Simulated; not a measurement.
# I_O in MgO (Fm-3m), charge 0, part 2 of 2

Wanted: the geometry of I_O at charge 0 in MgO (Fm-3m), and the states that it brings. We take a cell of 54 host atoms with 1 O taken out and 1 I put in.

Plane-wave PAW DFT, r2SCAN; relaxation and single points of a defect supercell.

So far: The starting structure; Geometry, r2SCAN.

## 3. Levels and charges at this geometry

Level of this step: plane-wave PAW DFT, r2SCAN; single point of a neutral defect supercell on the structure relaxed with r2SCAN; PAW set soft_1.

The relaxed structure is kept and the sampling changed to a 2×2×2 shifted mesh. This run also reports how far each state near the gap is spread, and the spin density at the nuclei.

The sampling is now a 2×2×2 shifted mesh.

File q0_M1.point/input.yaml:

```yaml
crystal:
  checkpoint: "../q0_M1.relax.run"
  host: checkpoint
basis:
  ecutwfc: 500
  xc_grid: 2
hamiltonian:
  xc: r2scan
  pseudopotentials: { kind: paw, paw: { folder: soft_1 } }
kpoints:
  mp_grid: { grid: [2, 2, 2], shift: [0.5, 0.5, 0.5] }
magnetization:
  spin_polarized: true
  initial_magnetization: 1
  spin_locking: { lock_magnetization: hard }
scf:
  occupations: { method: fermi_dirac, width: 0.01 }
  max_iter: 60
output:
  forces: true
  eigenvalues: true
  charged_corrections:
    epsilon: 3.24
    static_epsilon: 10.37
    defect_position: [0.5, 0.5, 0.5]
  eigenstates: { localisation: true }
  populations: true
  efg: {}
  band_densities: [{ bands: [v1, v1] }, { bands: [c1, c1] }]
  write_density: true
  write_potential: true
  volumetric_format: npy
checkpoint:
  read: "../q0_M1.relax.run"
  write: "../q0_M1.point.run"
  compress: false
  write_wavefunctions: false
  write_every: 100000
```

The run is started by

```sh
$ dft run input.yaml --threads 4 --pin off --max-ram 7536MiB --backend cpu --events-out ev --progress --plain --runs-dir out
```

Numbers of over 12 decimals in the logs are rounded to 6 here.

What it wrote:

```text
[...]
crystal.checkpoint: the structure is that of <dir>, a `relax` run, at its step 6: its result, under r2scan at a charge of 0 e; 54 atoms read, 0 with a starting moment; crystal.structure_sha256 for this input is
I: output.efg is read without spin–orbit coupling, which moves field gradients at and beside such atoms by some per cent and up to a factor of two; PAW files take it under magnetization.noncollinear and magnetization.spin_orbit
[...]
Crystal: 54 atoms, lattice volume = 502.776 Å³
Basis set: ecut = 500 eV, 12675 PW (Γ), exchange–correlation on 144×144×144 points (8 copies of the dense FFT grid, shifted against one another)
Bands: 276, of which v1, the nominal top of the filled ones, is band 222 counted from 1 (221 counted from 0)
Symmetry: 1 space group operations
[...]
k-points: 4 of 8 (time reversal used)
[...]
Stability of the state it starts from, as read at its close in the collinear treatment: not read, because the mixer in use, unlike msr1, does not test its closes by its own steps (another_mixer); its run was given moments
Starting moments: Σ|m| = 1 μB on 54 of 54 sites; this step starts from the density that it was given
[...]
SCF iter   9: F=-74400.516834 eV  HF=-74400.516834 eV  |F-HF|=1.41e-9  |Δ(HF+E_count)|=   1.32e-8  Δρ=1.21e-6 (↑1.21e-6 ↓1.16e-6)  dr2=1.34e-8  dr2_τ=4.13e-10  dr2_m=1.52e-10  M=1.000 μB ∫|m|=1.017 μB  ethr=2.22e-11  ⟨swp⟩=7.5  Hψ=11342  notcnv=0
SCF 1 converged in 9 iterations: F = -74400.516834 eV  dr2 = 1.34e-8
[...]
this state was not tested for a lower state beside it, because the mixer in use, unlike msr1, does not test its closes by its own steps (another_mixer; see scf.mixing.algorithm and scf.lower_state_search)
SCF converged after 9 iterations
Magnetization: 1.0000 μB (222.0000 up, 221.0000 down)
Absolute magnetization: 1.0174 μB (∫|ρ↑−ρ↓|, with the PAW one-centre terms)
[...]
Per-site moments (μB) at R_I (Å): [(0.00289746, 0.834267), (0.012313, 0.865567), (0.00564725, 0.853794), [... 51 left out ...]
Free energy (F): -74400.516834 eV
[...]
Internal energy: -74400.516834 eV  (E = F + TS)
E sigma→0 (E₀):  -74400.516834 eV
Fermi energy:    15.076831 (↑ 15.789798, ↓ 11.745571) eV
[...]
--- Forces (eV/Å), atoms counted from 1 ---
  atom   1  Mg    -0.00005372    -0.00035637     0.00003368
  atom   2  O     -0.00003734    -0.00152276     0.00028362
  [... 19 atoms left out ...]
  atom  22  O     -0.00779230     0.01002656    -0.00642429
  [... 1 atom left out ...]
  atom  24  O      0.00026057    -0.00636394     0.00628936
  [... 3 atoms left out ...]
  atom  28  I     -0.00015965     0.00006240    -0.00037974
  atom  29  Mg    -0.00030065    -0.00114123     0.00834091
  [... 3 atoms left out ...]
  atom  33  Mg    -0.00033016     0.01049147    -0.00052291
  [... 1 atom left out ...]
  atom  35  Mg    -0.01241860     0.00022771     0.00093903
  [... 4 atoms left out ...]
  atom  40  O      0.00660580    -0.00751952     0.00073665
  [... 4 atoms left out ...]
  atom  45  Mg     0.01197310    -0.00134581    -0.00073120
  [... 1 atom left out ...]
  atom  47  Mg     0.00124421    -0.01081151     0.00099519
  [... 3 atoms left out ...]
  atom  51  Mg     0.00131694     0.00019563    -0.00804262
  [... 3 atoms left out ...]
  max |Σ_I F_I| component: 3.35e-2 eV/Å
--- PAW observables at the nuclei: V_zz in 10²¹ V/m², potentials from the cell's mean, atoms counted from 1 ---
  [... 42 lines on atoms farther from the defect left out ...]
  atom  22  O  V_zz =    +1.904565   η = 0.9853   by run symmetry: allowed
            electrostatic potential = -625.227432 V   contact ρ = 2154.128101 e/Å³   contact ρ_s (e/Å³): all electrons +0.773956, valence +0.752339
  [... 2 lines on atoms farther from the defect left out ...]
  atom  24  O  V_zz =    +1.981777   η = 0.9746   by run symmetry: allowed
[...]
atom  28  I  V_zz =    +0.359501   η = 0.0309   by run symmetry: allowed
[...]
atom  29  Mg V_zz =    -2.188787   η = 0.0076   by run symmetry: allowed
[...]
atom  33  Mg V_zz =    -2.188195   η = 0.0076   by run symmetry: allowed
[...]
atom  35  Mg V_zz =    -2.188627   η = 0.0076   by run symmetry: allowed
[...]
atom  40  O  V_zz =    +1.982624   η = 0.9743   by run symmetry: allowed
[...]
atom  45  Mg V_zz =    -2.189921   η = 0.0076   by run symmetry: allowed
[...]
atom  47  Mg V_zz =    -2.189592   η = 0.0077   by run symmetry: allowed
[...]
atom  51  Mg V_zz =    -2.187978   η = 0.0075   by run symmetry: allowed
[...]
--- Band table (eV; the first three rows and the last of 8) ---
[...]
[... further k-points left out ...]
--- Löwdin populations: 54 sites ---
  site symbol       q [e]    m [muB]
     0     Mg      8.4274     0.0143
     1      O      7.4316     0.0157
  [... 19 atoms left out ...]
    21      O      7.4321     0.0138
  [... 1 atom left out ...]
    23      O      7.4320     0.0132
  [... 3 atoms left out ...]
    27      I     17.5424     0.0173
    28     Mg      8.4599     0.0172
  [... 3 atoms left out ...]
    32     Mg      8.4599     0.0173
  [... 1 atom left out ...]
    34     Mg      8.4600     0.0173
  [... 4 atoms left out ...]
    39      O      7.4320     0.0132
  [... 4 atoms left out ...]
    44     Mg      8.4600     0.0173
  [... 1 atom left out ...]
    46     Mg      8.4600     0.0173
  [... 3 atoms left out ...]
    50     Mg      8.4599     0.0172
  [... 3 atoms left out ...]
  spilling = 0.008607 (of n_electrons = 443.000000)
--- Band densities, each state counted as filled ---
  window                                       electrons  max residual (eV)  cut levels
  bands: [v1, v1]                    1.000000 + 1.000000             1.3e-4           0
  bands: [c1, c1]                    1.000000 + 1.000000             1.1e-4           0
```

Elapsed: 3.1 min, on 4 threads of Arm Neoverse V1, shared host; peak memory 4 GiB; 12 min of CPU time.

Under r2SCAN at a 2×2×2 shifted mesh the largest force component on this structure is 0.03 eV/Å.

From eigenstates.tsv, first k-point; energies on the run's zero. The participation number counts the atoms that a state is spread over, of 54; bands count from 0.

| spin | band | energy (eV) | occupation | participation | largest share on | share |
| --- | --- | --- | --- | --- | --- | --- |
| down | 215 | 8.000 | 1.00 | 17.6 | O2 | 0.11 |
| down | 216 | 8.155 | 1.00 | 23.2 | O4 | 0.07 |
| down | 217 | 8.155 | 1.00 | 23.2 | O20 | 0.07 |
| down | 218 | 8.479 | 1.00 | 8.8 | I28 | 0.23 |
| down | 219 | 8.815 | 1.00 | 9.1 | I28 | 0.21 |
| down | 220 | 8.815 | 1.00 | 9.1 | I28 | 0.21 |
| down | 221 | 14.669 | 0.00 | 53.2 | O6 | 0.02 |
| down | 222 | 16.414 | 0.00 | 50.5 | I28 | 0.04 |
| down | 223 | 16.803 | 0.00 | 28.2 | I28 | 0.11 |
| down | 224 | 16.804 | 0.00 | 28.3 | I28 | 0.11 |
| down | 225 | 16.816 | 0.00 | 43.1 | I28 | 0.06 |
| up | 216 | 8.125 | 1.00 | 23.2 | O4 | 0.07 |
| up | 217 | 8.125 | 1.00 | 23.2 | O20 | 0.07 |
| up | 218 | 8.459 | 1.00 | 8.7 | I28 | 0.23 |
| up | 219 | 8.791 | 1.00 | 9.0 | I28 | 0.21 |
| up | 220 | 8.792 | 1.00 | 9.0 | I28 | 0.21 |
| up | 221 | 14.569 | 1.00 | 53.2 | O6 | 0.02 |
| up | 222 | 16.330 | 0.00 | 51.4 | I28 | 0.03 |
| up | 223 | 16.732 | 0.00 | 43.8 | I28 | 0.05 |
| up | 224 | 16.743 | 0.00 | 31.2 | I28 | 0.10 |
| up | 225 | 16.743 | 0.00 | 31.2 | I28 | 0.10 |
| up | 226 | 16.995 | 0.00 | 17.1 | I28 | 0.14 |

Löwdin populations of the atoms near the centre, and their excess over far atoms of the same element, which can also hold differences between inequivalent host sites (the log counts sites from 0):

| atom | distance from the centre (Å) | electrons | excess |
| --- | --- | --- | --- |
| I28 | 0.01 | 17.542 | - |
| Mg45 | 2.41 | 8.460 | 0.004 |
| Mg47 | 2.41 | 8.460 | 0.004 |
| Mg29 | 2.41 | 8.460 | 0.004 |
| Mg51 | 2.42 | 8.460 | 0.004 |
| Mg33 | 2.42 | 8.460 | 0.004 |
| Mg35 | 2.42 | 8.460 | 0.004 |
| O40 | 3.00 | 7.432 | -0.004 |

The atoms' spheres hold 0.44 of the 1 μB, none over 0.02 μB.

Isotropic hyperfine couplings from the contact spin densities (Fermi contact term with core polarisation, no dipolar part), the largest:

| atom | isotope | distance from the centre (Å) | contact spin density (e/Å³) | A (MHz) |
| --- | --- | --- | --- | --- |
| I28 | 127I | 0.01 | 2.19 | 292.2 |
| O18 | 17O | 4.29 | 0.988 | -88.8 |
| O38 | 17O | 4.28 | 0.988 | -88.7 |
| O14 | 17O | 4.29 | 0.988 | -88.7 |
| O42 | 17O | 4.28 | 0.988 | -88.7 |
| O50 | 17O | 4.29 | 0.987 | -88.7 |
| O6 | 17O | 4.29 | 0.987 | -88.7 |
| O2 | 17O | 5.15 | 0.981 | -88.1 |
| O54 | 17O | 5.15 | 0.981 | -88.1 |
| O52 | 17O | 5.15 | 0.958 | -86.1 |

Spin density in the ac plane at fractional y = 0.500, through the centre, with atoms of O and I within 0.45 Å of it.

Values in units of 1e-2 e/Å³, 13 rows by 16 columns, each cell a mean:
```
0.0 0.0 0.1 0.2 0.3 0.2 0.0 0.1 0.0 0.1 0.2 0.1 0.1 0.1 0.2 0.1
0.1 0.5 1.9 0.4 0.2 0.2 0.1 1.3 1.4 0.1 0.2 0.0 0.8 1.6 0.2 0.2
0.2 0.1 0.8 0.7 0.0 0.1 0.1 0.3 1.2 0.2 0.1 0.2 0.2 1.6 0.8 0.1
0.3 0.3 0.1 0.0 0.0 0.0 0.0 0.0 0.0 0.0 0.2 0.3 0.3 0.1 0.1 0.1
0.1 0.1 0.1 0.1 0.0 0.0 0.1 0.0 0.0 0.0 0.1 0.1 0.1 0.1 0.2 0.2
0.0 0.3 0.7 0.1 0.0 0.0 0.1 0.1 0.1 0.0 0.0 0.0 0.3 0.7 0.1 0.1
0.0 0.3 2.0 1.0 0.0 0.0 0.1 0.1 0.0 0.1 0.0 0.0 0.3 1.9 1.1 0.0
0.1 0.1 0.1 0.2 0.0 0.0 0.0 0.1 0.1 0.2 0.0 0.0 0.0 0.1 0.2 0.0
0.2 0.1 0.2 0.2 0.2 0.2 0.1 0.0 0.0 0.0 0.0 0.0 0.1 0.2 0.2 0.2
0.1 0.1 0.3 0.1 0.3 0.2 0.0 0.1 0.0 0.0 0.1 0.0 0.1 0.1 0.2 0.3
0.2 0.3 2.2 1.1 0.1 0.2 0.1 1.3 1.4 0.1 0.2 0.1 0.4 1.6 0.5 0.1
0.2 0.1 0.4 0.8 0.1 0.1 0.1 0.3 1.2 0.2 0.2 0.3 0.1 0.8 0.9 0.0
0.1 0.1 0.2 0.1 0.1 0.2 0.1 0.1 0.0 0.0 0.1 0.3 0.3 0.1 0.0 0.0
```
Columns run along a (8.9 Å), rows up along c (8.9 Å). Atoms in or near the plane, at fractional coordinates: O at (0.17, 0.17), O at (0.16, 0.50), O at (0.16, 0.84), O at (0.50, 0.16), I at (0.50, 0.50), O at (0.50, 0.84), O at (0.84, 0.16), O at (0.84, 0.50), O at (0.83, 0.83).

Valence density in the ac plane at fractional y = 0.500, through the centre, with atoms of O and I within 0.45 Å of it. It is the smooth field of the valence electrons, not physical close to the nuclei.

Values in e/Å³, 13 rows by 16 columns, each cell a mean:
```
 0  1  1  0  0  0  0  1  0  0  0  0  1  0  0  0
 0  2  5  2  0  0  1  4  4  1  0  0  3  4  1  0
 0  1  4  4  1  0  0  2  5  2  0  0  1  5  3  0
 0  0  0  1  0  0  0  0  1  1  0  0  0  0  1  0
 0  0  0  0  0  0  1  1  0  0  0  0  0  0  0  0
 0  1  3  1  0  0  1  6  4  1  0  0  2  3  1  0
 0  1  6  4  1  0  1  8 11  3  0  0  2  6  3  0
 0  0  1  2  1  0  0  1  3  2  1  0  0  1  1  0
 0  0  0  0  0  0  0  0  0  0  0  0  0  0  0  0
 0  1  1  0  0  0  1  1  1  0  0  0  1  1  0  0
 0  2  6  4  1  0  1  4  5  1  0  0  3  6  2  0
 0  0  2  3  1  0  0  1  3  1  0  0  1  3  3  1
 0  0  0  0  0  0  0  0  0  0  0  0  0  0  0  0
```
Columns run along a (8.9 Å), rows up along c (8.9 Å). Atoms in or near the plane, at fractional coordinates: O at (0.17, 0.17), O at (0.16, 0.50), O at (0.16, 0.84), O at (0.50, 0.16), I at (0.50, 0.50), O at (0.50, 0.84), O at (0.84, 0.16), O at (0.84, 0.50), O at (0.83, 0.83).

Electrostatic potential energy in the ac plane at fractional y = 0.500, through the centre, with atoms of O and I within 0.45 Å of it. With pseudopotentials it is smooth inside the atoms' cores, unlike the true potential.

Values in eV, 13 rows by 16 columns, each cell a mean:
```
 11   9   8  11  10  11  11   7  11  10  10  12   9  10  11  10
 11  -5 -24  -7  11  11   6 -22 -17   8  11  11 -14 -21   2  11
 11   8 -16 -20   8  12  12  -5 -23  -4  11  11   2 -22 -15  11
 10  10  11   9  12  12  11  12  10  11  11  10  11  10   8  12
 11  11  11  12  11   9   1  -2   6  11  11  12  11  11  11  10
 11  -1 -12   5  12   7 -21 -19 -18  -2  11  12  -6 -10   7  11
 12   2 -26 -21   9  10 -10 -12   1 -22   4  12  -4 -28 -15  11
 11  11   5  -2  10  12   8  -8 -20 -23   1  10  12   3   0  11
 11  11  12  11  11  11  12  11   8   5   9  11  12  12  11  11
 11   6   0   9  10  11  10   2   8  12  11  12   4   4  11  10
 12  -1 -27 -17  10  11   7 -23 -23   5  12  12 -11 -27  -7  11
 11  11  -4 -14   7  11  11   1 -16  -1  11  11   8 -11 -12  11
 11  11  11  11  11  11  10  11  11  11  11  10  11  11  11  12
```
Columns run along a (8.9 Å; values clipped at the 3rd and 97th percentile), rows up along c (8.9 Å). Atoms in or near the plane, at fractional coordinates: O at (0.17, 0.17), O at (0.16, 0.50), O at (0.16, 0.84), O at (0.50, 0.16), I at (0.50, 0.50), O at (0.50, 0.84), O at (0.84, 0.16), O at (0.84, 0.50), O at (0.83, 0.83).

## 4. What came out

| Quantity | Value |
| --- | --- |
| charge | 0 |
| total moment | 1.00 μB, locked in the input |
| energy gained in the first finished relaxation of this state as set up | 10.57 eV, from the randomly displaced start |
| largest displacement from the ideal sites | 0.31 Å |
| neighbours of I28 | Mg 2.42, Mg 2.42, Mg 2.42, Mg 2.42, Mg 2.42, Mg 2.42 Å |
| move of I28 off its site | 0.00 Å |
| states at the filling edge | highest filled above lowest empty |

In words: At charge 0 the cell relaxes by 10.57 eV from its start (a figure that depends in part on that start) in its first finished relaxation; after the last one (r2SCAN) atoms stand up to 0.31 Å from the ideal sites. The energy fell by 10.574 eV from the randomly displaced start; against the sites as typed, Mg47 ends farthest off, by 0.31 Å, once the mean shift is taken out. Under r2SCAN at a 2×2×2 shifted mesh, the highest filled level lies above the lowest empty one, over k-points or spin channels, under a smearing of 0.01 eV. Under r2SCAN the spin or a carrier reads as spread out; as far as it is, those hyperfine couplings shrink as the cell grows and aren't those of a centre alone. What this leaves open: the images are only 8.9 Å apart; r2SCAN makes the gap too small and tends to spread out bound carriers; spin–orbit coupling, which can matter with heavy atoms, is left out.

[Logs are printed without paths, hosts, clocks, repeated set-up lines and the standing remarks that a program may print on its own settings, such as how far it seeks lower states.]

[Hosts, paths, dates, database ids (printed as entryN), source tags and the programs' standing remarks are cut or masked in the printed files.]

[A defect's name tells the site on which it was built; relaxed atoms can leave that site.]

[For some hosts the program warned that the k-mesh of the response run may be too coarse for force constants and the static dielectric constant; such warnings are not shown here.]
